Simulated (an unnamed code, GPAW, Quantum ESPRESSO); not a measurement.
# The valence band of ZrB2 as photoemission sees it, part 9 of 9

Wanted: projected DOS of ZrB2, weighted into photoemission and X-ray emission spectra, at several levels of theory.

What experiments report for this system:
- Band energy, hole-like band below the Fermi level, seen at M in the kz~0 plane; assigned by the authors to kz-broadened projection of the bulk band along H-L-H (at L): 2.5 eV (ARPES; Fe-flux-grown single crystal cleaved in situ along (001); 20 K; Seen at M in the kz~0 plane but assigned to kz-broadened projection of the H-L-H bulk band; compare with calculation at L, not M.). “Experimental observation of bulk nodal lines and electronic surface states in ZrB2”, 2018, arxiv:1805.00827.

unnamed code, Quantum ESPRESSO 7.5 and GPAW 26.7.0; DFT, PBE, plane-wave PAW, default files, scalar-relativistic (the session's first sound run).

So far. Step 5 (The same cell in Quantum ESPRESSO): The run ends at a pressure of 0.57 GPa. Step 8 (Quantum ESPRESSO: bands): Of the bands kept, 2 cross the Fermi level on this path.

### Step 11. Other settings

This step: DFT, PBEsol, plane-wave PAW, default files, scalar-relativistic; changed: hamiltonian.xc = "pbesol", scf.lower_state_search = "off" (unnamed code).

Some settings are changed to see whether the read-outs move.

input.yaml

```yaml
crystal:
  lattice:
    - [3.17, 0.0, 0.0]
    - [-1.585, 2.74530053, 0.0]
    - [0.0, 0.0, 3.533]
  atoms:
    - { symbol: Zr, position: [0.0, 0.0, 0.0] }
    - { symbol: B, position: [0.6666666667, 0.3333333333, 0.5] }
    - { symbol: B, position: [0.3333333333, 0.6666666667, 0.5] }
kpoints:
  mp_grid: { grid: [12, 12, 10] }
scf:
  occupations: { method: fermi_dirac, width: 0.05 }
  n_extra_bands: 10
  lower_state_search: "off"
hamiltonian:
  xc: pbesol
  pseudopotentials: { kind: paw }
output:
  forces: true
  stress: true
  dos:
    projected: true
    de: 0.05
    e_range: [-28, 12]
    nscf_kmesh: { grid: [24, 24, 18] }
```

Command:

```console
> dft run input.yaml --threads 4 --pin off --max-ram 12288MiB --backend cpu --events-out ev --progress --plain --runs-dir out
```

Numbers of over 12 decimals in the logs are rounded to 6 here.

What it wrote:

```text
[...]
Crystal: 3 atoms, lattice volume = 30.746 Å³
Basis set: ecut = 420 eV, 575 PW (Γ), exchange–correlation on 48×48×48 points (8 copies of the dense FFT grid, shifted against one another)
Bands: 19, of which v1, the nominal top of the filled ones, is band 9 counted from 1 (8 counted from 0)
Symmetry: 24 space group operations
[...]
k-points: 114 of 1440
[...]
SCF iter   1: F=—  HF=-4437.219777 eV  |F-HF|=—  |Δ(HF+E_count)|=         —  Δρ=5.02e-3  dr2=1.26e-2  ethr=1.77e-3  ⟨swp⟩=5.1  Hψ=10073  notcnv=0  defer=96
[...]
SCF iter   6: F=-4437.216021 eV  HF=-4437.216021 eV  |F-HF|=3.07e-9  |Δ(HF+E_count)|=   2.26e-8  Δρ=4.08e-6  dr2=4.72e-9  ethr=3.68e-10  ⟨swp⟩=5.8  Hψ=9654  notcnv=0
SCF 1 converged in 6 iterations: F = -4437.216021 eV  dr2 = 4.72e-9
[...]
SCF converged after 6 iterations
Free energy (F): -4437.216021 eV
[...]
Internal energy: -4437.213383 eV  (E = F + TS)
E sigma→0 (E₀):  -4437.214702 eV
Entropy (-TS):   -0.002637 eV (-0.879 meV/atom)
Fermi energy:    15.767364 eV
[...]
--- Stress (GPa, compression-positive) ---
       -3.953507       0.000000       0.000000
        0.000000      -3.953507       0.000000
        0.000000       0.000000      -4.380352
  P = ⅓ Tr σ = -4.0958 GPa (-40.958 kbar)
--- Band table (eV; the first three rows and the last of 114) ---
  k-point 0: bands = [... 5 lower, 13.0703, 13.0707, 13.0707, 13.3728, 19.0805, 19.0805, 19.8840, 19.8840, ... 6 higher]
  k-point 1: bands = [... 5 lower, 12.1465, 13.1652, 13.1652, 14.2485, 18.3640, 18.3640, 19.5768, 19.5768, ... 6 higher]
  k-point 2: bands = [... 5 lower, 11.0472, 13.4433, 13.4433, 15.2500, 17.3879, 17.3879, 18.8014, 18.8014, ... 6 higher]
  k-point 113: bands = [... 5 lower, 6.9771, 10.7805, 13.0229, 13.0229, 19.7710, 21.7420, 21.7420, 22.2817, ... 6 higher]
```

It took 3 s on 4 threads of Arm Neoverse V2, shared host; peak memory 0.4 GiB; 11 s of CPU time.

Numbers from this step:

- free energy: -4437.2160 eV
- energy at zero smearing: -4437.2147 eV
- smearing term TS: 0.002637 eV
- Fermi energy: 15.77 eV
- pressure: -4.096 GPa
- share of occupied states in no projected shell: 0.002 of the occupied states in the window
- DOS at the Fermi level: 0.2705 states/eV/cell

The DOS has structure finer than the step of the table below, so its rows give means over 1 eV, whole bins alone (the curve runs from -28.0 to 11.9 eV). Peaks (eV: height): total -26.9: 8.53, -26.4: 7.43, -3.3: 2.89, 6.1: 1.98; B 2p -4.6: 0.998, -3.3: 1.84, -2.6: 1.01, 8.5: 0.772; Zr 4d -3.4: 0.853, -2.6: 0.822, 4.6: 1.35, 6.3: 0.817; B 2s -10.6: 0.425, 6.4: 0.374, 8.1: 0.413, 9.9: 0.295; Zr 5s -11.4: 0.0654, -3.3: 0.0538, 8.0: 0.190, 11.8: 0.382.

* holds the states left over by the projection beside any projected weight of its own. The DOS by E, zero at the Fermi level; means over each step; 7 of 8 lines; values in states/eV/cell:

```
E (eV)   total    B 2p    Zr 4d     B 2s    Zr 5s   Zr 5p*    Zr 4s
   -27    4.19   0.156   0.0223   0.0366   0.0169        0  0.00114
   -26    1.81  0.0186  0.00607  0.00109  0.00227        0   2.4e-4
   -25       0       0        0        0        0        0        0
   -24       0       0        0        0        0        0        0
   -23       0       0        0        0        0        0        0
   -22       0       0        0        0        0        0        0
   -21       0       0        0        0        0        0        0
   -20       0       0        0        0        0        0        0
   -19       0       0        0        0        0        0        0
   -18       0       0        0        0        0        0        0
   -17       0       0        0        0        0        0        0
   -16       0       0        0        0        0        0        0
   -15       0       0        0        0        0        0        0
   -14       0       0        0        0        0        0        0
   -13  0.0126  3.0e-4   3.2e-4  0.00594  0.00512   7.5e-5   8.1e-4
   -12   0.187  0.0205  0.00627   0.0902   0.0551  0.00511  0.00951
   -11   0.491  0.0934   0.0393    0.258   0.0608   0.0267   0.0129
   -10   0.851   0.230    0.183    0.368   0.0284   0.0325  0.00967
    -9   0.427   0.153   0.0855    0.162  0.00880   0.0129  0.00524
    -8   0.505   0.236   0.0886    0.153  0.00589   0.0155  0.00563
    -7   0.602   0.319    0.108    0.146  0.00702   0.0161  0.00638
    -6   0.638   0.379    0.122   0.0862   0.0228   0.0127   0.0149
    -5    1.09   0.746    0.211   0.0594   0.0311   0.0256   0.0159
    -4    1.42   0.904    0.397   0.0456   0.0299   0.0307  0.00855
    -3    1.92    1.17    0.644   0.0260   0.0224   0.0551  0.00108
    -2    1.27   0.528    0.687  0.00789   0.0109   0.0304        0
    -1   0.493   0.128    0.351  0.00142  0.00624  0.00652        0
     0   0.281  0.0696    0.204   5.9e-4  0.00213  0.00498        0
     1   0.791   0.213    0.545  0.00950  0.00421   0.0195        0
     2    1.23   0.306    0.819   0.0536   0.0104   0.0384        0
     3    1.35   0.259    0.984   0.0539   0.0118   0.0448        0
     4    1.81   0.350     1.25    0.117   0.0208   0.0645        0
     5    1.64   0.295     1.09    0.171   0.0271   0.0594        0
     6    1.59   0.546    0.652    0.253   0.0499   0.0898        0
     7    1.57   0.550    0.456    0.306    0.116    0.139        0
     8    1.67   0.627    0.355    0.378    0.146    0.168        0
     9    1.05   0.402    0.167    0.230   0.0984    0.149        0
    10    1.39   0.482    0.171    0.262    0.141    0.334        0
    11    1.38   0.478    0.114    0.190    0.226    0.377        0
```

Maxima picked by a test of local sharpness, so broad peaks and shoulders can be missing; peaks within 0.45 eV of a curve's cut are left out. Valence peaks, by row:

```
photon energy (eV)  binding energy (eV)  height (% of the maximum within 13 eV)  main shell  its share (%)
              21.2                  9.8                                   23.32       Zr 4d          62.76
              21.2                  3.3                                     100       Zr 4d          66.39
              21.2                  2.4                                   97.75       Zr 4d           76.5
               150                26.65                                   216.8       Zr 4p          98.59
               150                 9.95                                    50.3        B 2s          55.71
               150                  7.4                                   37.01        B 2s             43
               150                  3.3                                     100       Zr 4d          72.79
               150                  2.4                                   99.63       Zr 4d          82.29
              1487                26.65                                     833       Zr 4p          99.76
              1487                  9.9                                   37.63       Zr 4d          48.65
              1487                  3.3                                   92.72       Zr 4d          90.21
              1487                  2.3                                     100       Zr 4d          94.98
              9252                26.65                                    2667       Zr 4p          99.82
              9252                 10.7                                   88.76       Zr 4s          47.92
              9252                 5.45                                     100       Zr 4s          64.82
              9252                  3.6                                   89.93       Zr 4d          42.92
              9252                 2.35                                   66.98       Zr 4d          72.99
```

Spectra as before, but with a recipe of its own (widths, and in some runs the light), which changes peak heights and what is resolved: Gaussian 0.35 eV, Lorentzian 0.2 eV plus 0.08 times the binding energy, unpolarised light, analyser at 45°, Fermi edge at 77 K; some photon energies differ too.

Side by side:

```
                               quantity  this run  base run  difference
DOS at the Fermi level (states/eV/cell)    0.2705    0.2723    -0.00180
```

### Step 12. Cross-check between programs

Same cell, functional and SCF mesh; potentials, basis and cutoffs are each program's own. Levels count from each run's own zero. The LCAO run uses a double-zeta polarised basis, which isn't converged: its levels can miss those of plane waves by tenths of an eV or more, filled ones included.

```
quantity  unnamed  QE  GPAW  GPAW LCAO
```

### Step 13. Outcome

| Item | Value |
| --- | --- |
| least gap on the mesh and the path | under 0.05 eV or none |
| strongest listed peak within 13 eV of the zero, at 1486.7 eV | 3.4 eV binding, mostly Zr 4d |
| strongest listed peak within 13 eV of the zero, at 21.2 eV | 3.4 eV binding, mostly Zr 4d |
| Zr 4d centre of the filled part | -4.11 eV (3.0 states an atom) |
| PBE (3.9 s on 4 threads) | no clear gap, highest Al Kα peak within 13 eV at 3.4 eV (Zr 4d) |
| spin–orbit (34 s on 4 threads) | no clear gap, highest Al Kα peak within 13 eV at 2.4 eV (Zr 4d) |
| LDA (3.5 s on 4 threads) | no clear gap, highest Al Kα peak within 13 eV at 3.3 eV (Zr 4d) |
| qe | no clear gap, highest Al Kα peak within 13 eV at 2.4 eV (Zr 4d) |
| other settings (3 s on 4 threads) | no clear gap, highest Al Kα peak within 13 eV at 2.3 eV (Zr 4d) |

ZrB2 is without a gap at the base level, and its valence spectrum changes with photon energy as the shells' cross sections do. At 21.2 eV the valence spectrum has its highest listed peaks within 10.8 eV at 2.5 eV (Zr 4d), 3.4 eV (Zr 4d), 4.6 eV (Zr 4d) and 9.9 eV (Zr 4d). At 1486.7 eV the valence spectrum has its highest listed peaks within 13 eV at 2.4 eV (Zr 4d), 3.4 eV (Zr 4d), 4.6 eV (Zr 4d), 5.5 eV (Zr 4d) and 9.9 eV (Zr 4d), and the deeper Zr 4p line at 26.9 eV is higher still (without the spin–orbit splitting that a measurement shows). The shell named is the one with most of the intensity, cross sections included, not always the one with most states there. No difference from the measured values is worked out, since they weren't matched one to one with these outputs. At 21.2 eV the area is led by Zr 4d (65 %), at 5414.7 eV by Zr 4p (92 %), a shell that the model's window at 21.2 eV leaves out. Kohn–Sham levels aren't quasiparticle energies, so peak positions are approximate. Each run has its own recipe for the spectra (widths, photon energies, in some runs the light), so peak heights and places can differ between runs for that reason too.

[Logs are printed without paths, hosts, clocks, repeated set-up lines and the standing remarks that a program may print on its own settings, such as how far it seeks lower states.]

[Hosts, paths, dates, database ids (printed as entryN), source tags and the programs' standing remarks are cut or masked in the printed files.]

[Maps of the electrostatic potential energy from the unnamed code leave out the sawtooth potential of an applied field or a dipole correction, so their vacuum need not be flat; work functions include it.]

[Peak lists hold at most the 14 tallest peaks of each spectrum; further lines can be left out.]
